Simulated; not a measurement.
# Formation energy and levels of the substitutional impurity S_O in In2O3 (R-3c), part 2 of 2

Aim: at which Fermi levels does S_O in In2O3 (R-3c) change its charge? The model is a cell of 80 host atoms with 1 O taken out and 1 S put in.

Place-levels on r2SCAN runs: charge-transition levels and formation energies with image-charge correction and potential alignment at the atomic sites; PAW set soft_1.

So far: The starting structure; The runs of each charge state; Levels against the band edges, r2SCAN.

### Step 3. Levels against the band edges, r2SCAN (continued)

Levels between the charges placed, in eV above the valence top:

```
        gap (eV)  (+1/0)  (0/−1)
r2SCAN      1.80    0.31    1.82
```

Corrections by state:

```
charge  moment (μB)  image terms and alignment (eV)  band filling (eV)                                  ε used  over the lowest of its charge, as the program ranks them, band filling apart (eV)
    +1          1.0                           0.272                  -  principal values (12.14, 12.14, 15.15)                                                                              0.000
     0          0.0                           0.000                  -                                       -                                                                              0.000
    −1          1.0                          -0.050             -1.340  principal values (12.14, 12.14, 15.15)                                                                              0.000
```

The charged structures listed were also run neutral, and place-levels reads from each pair, by the potential or the spins, how wide the charge is by which they differ; that can be the carrier of either run.

```
charge  rms radius (Å)  spread where it is widest against the cell (Å)  wide from (Å)  reading
    +1             1.9                                            1.46           1.57   narrow
    −1             7.0                                            4.06           1.57     wide
```

The neutral runs of these pairs need not share the spin of the lowest neutral state, and very wide values only mean spread over the cell.

From the program's caveats on the states, each cut to its opening words:

- charge +1 (1 μB): its displacements don't fall off away from the defect: farther atoms stand 0.032 Å off the host's places
- charge +1 (1 μB), −1 (1 μB): flagged: stability check not made
- charge 0: its displacements don't fall off away from the defect: farther atoms stand 0.015 Å off the host's places
- charge −1 (1 μB): it parts from the run at its places by a charge that spreads by about 4.1 Å along one vector (1.6 Å or more is wide), by its potential at epsilon [5.22, 5.22, [...]
- charge −1 (1 μB): a band-filling correction moves a carrier to the host's band edge, which changes its energy by -1.340 eV
- charge −1 (1 μB): its displacements don't fall off away from the defect: farther atoms stand 0.026 Å off the host's places
- charge −1 (1 μB): its moments are held at its close (magnetization.spin_locking), by a field of 0.486 eV a Bohr magneton, and its energy and levels are of the state that this [...]

The host's formation energy from the elements is -1.822 eV per atom; it sets how far the chemical potentials can move.

Limit set by the element alone; other compounds of these elements are not counted. Chemical potentials from the elements' reference states: In 0.00 eV, O -3.04 eV, S 0.00 eV. Formation energy by charge state (In-rich; gap 1.80 eV):

| charge | at valence top (eV) | at conduction bottom (eV) | correction included (eV) |
| --- | --- | --- | --- |
| +1 | -0.01 | 1.79 | 0.27 |
| 0 | 0.30 | 0.30 | 0.00 |
| −1 | 2.11 | 0.31 | -1.39 |

| Fermi level (eV) | lowest formation energy (eV) |
| --- | --- |
| 0.00 | -0.01 |
| 0.16 | 0.15 |
| 0.33 | 0.30 |
| 0.49 | 0.30 |
| 0.65 | 0.30 |
| 0.82 | 0.30 |
| 0.98 | 0.30 |
| 1.15 | 0.30 |
| 1.31 | 0.30 |
| 1.47 | 0.30 |
| 1.64 | 0.30 |
| 1.80 | 0.30 |

Limit set by the element alone; other compounds of these elements are not counted. Chemical potentials from the elements' reference states: O 0.00 eV, In -4.56 eV, S 0.00 eV. Formation energy by charge state (O-rich; gap 1.80 eV):

```
charge  at valence top (eV)  at conduction bottom (eV)  correction included (eV)
    +1                 3.03                       4.83                      0.27
     0                 3.33                       3.33                      0.00
    −1                 5.15                       3.35                     -1.39
```

Fermi level (eV), lowest formation energy (eV) and a bar from the least value:
```
     0.00       3.03 
     0.16       3.19 ################
     0.33       3.33 ##############################
     0.49       3.33 ##############################
     0.65       3.33 ##############################
     0.82       3.33 ##############################
     0.98       3.33 ##############################
     1.15       3.33 ##############################
     1.31       3.33 ##############################
     1.47       3.33 ##############################
     1.64       3.33 ##############################
     1.80       3.33 ##############################
```

### Step 4. Effect of the sampling

The relaxations' own energies give the levels at their sampling, for comparison.

Input file levels.relax_mesh.yaml:

```yaml
host:
  run: host.relax.run
states: [qm1_M1.relax.run, q0.relax.run, qp1_M1.relax.run]
chemical_potentials:
  O:
    energy: -565.989614
    dataset: <sha256 of the dataset>
  S:
    energy: -905.804739
    dataset: "<sha256 of the dataset>"
```

Run with:

```
> dft place-levels levels.relax_mesh.yaml -- --threads 8 --pin off --max-ram 15073MiB
```

What it wrote:

```text
(+1/0) 0.303 eV above the valence edge, 1.492 eV under the conduction edge
[...]
formation energy of charge +1: +3.033 eV with the Fermi level at the valence edge
formation energy of charge 0: +3.336 eV with the Fermi level at the valence edge
formation energy of charge -1: +5.150 eV with the Fermi level at the valence edge
  edges by r2scan, gap 1.795 eV; the host is sampled to repeats of 11.02 Å
[... the lines on each state left out ...]
```

It took 0.14 s on 8 threads of AMD EPYC 7R32 (Zen 2), shared host.

Levels between neighbouring charges, in eV above the valence top:

|  | gap (eV) | (+1/0) | (0/−1) |
| --- | --- | --- | --- |
| one point at (¼, ¼, ¼) | 1.80 | 0.30 | 1.81 |
| a 2×2×2 shifted mesh | 1.80 | 0.31 | 1.82 |

Going from one point at (¼, ¼, ¼) to a 2×2×2 shifted mesh moves the levels that carry no band-filling term by up to 0.00 eV and formation energies against the elements by up to 0.00 eV; band-filling terms, which differ between samplings, are in these energies.

### Step 5. Outcome

```yaml
gap_of_the_host: 1.80 eV (r2SCAN)
level_plus_1_over_0: 0.31 eV above the valence top
level_0_minus_1: 1.82 eV above the valence top, past the conduction bottom (3.16 eV above the valence top without the band-filling term)
lowest_of_the_charges_placed_just_above_the_valence_top_0p02_ev: +1
lowest_of_the_charges_placed_just_below_the_conduction_bottom_0p02_ev: 0
lowest_formation_energy_at_mid_gap_of_the_charges_run_in_rich: 0.30 eV
lowest_formation_energy_at_mid_gap_of_the_charges_run_o_rich: 3.33 eV
```

Of the charges placed (−1, 0 and +1), the lowest changes at 0.31 eV (+1/0) above the valence top, in a gap of 1.80 eV. Charges above +1 were not placed, so these runs say nothing of levels that involve them. States placed: +1 at 1 μB; 0 at 0 μB; −1 at 1 μB. Other spin states or structures, where not listed, weren't placed. The program finds carriers beyond a band edge of the host and adds a band-filling term at charge −1 (-1.34 eV); steps to such a charge show no bound level, and a defect level inside a band would be read the same way. S is taken at its element; compounds, which aren't counted here, bound the chemical potentials and would shift these formation energies. Going from one point at (¼, ¼, ¼) to a 2×2×2 shifted mesh moves the levels that carry no band-filling term by up to 0.00 eV and formation energies against the elements by up to 0.00 eV; band-filling terms, which differ between samplings, are in these energies. Keep in mind: r2SCAN makes the gap too small and tends to spread out bound carriers; where a gas molecule sets a chemical potential or the host's formation energy, its binding is uncorrected; spin–orbit coupling, which can matter with heavy atoms, is left out.

Comparison with the measured values:

```
                                                                                                 quantity  measured           r2SCAN
band gap (least gap of the host; the measured gap is an optical one, which needn't be the least gap) (eV)      3.08  1.80 (-1.28 eV)
```

Measured values from pmc:11650617 (2024).

Verdict: The band gap is off by -1.28 eV. Local and semilocal functionals usually give gaps below the measured ones. An optical gap can lie under the band gap by the exciton's binding. Spin-orbit coupling, left out here, can change the gap with such heavy elements. Zero-point and thermal motion shift the measured gap.

[Logs are printed without paths, hosts, clocks, repeated set-up lines and the standing remarks that a program may print on its own settings, such as how far it seeks lower states.]

[Hosts, paths, dates, database ids (printed as entryN), source tags and the programs' standing remarks are cut or masked in the printed files.]

[Where a table of states has a column of steps, it counts the stored structures, which are thinned; the runs took as many ionic steps or more.]

[A defect's name tells the site on which it was built; relaxed atoms can leave that site.]

[For some hosts the program warned that the k-mesh of the response run may be too coarse for force constants and the static dielectric constant; such warnings are not shown here.]
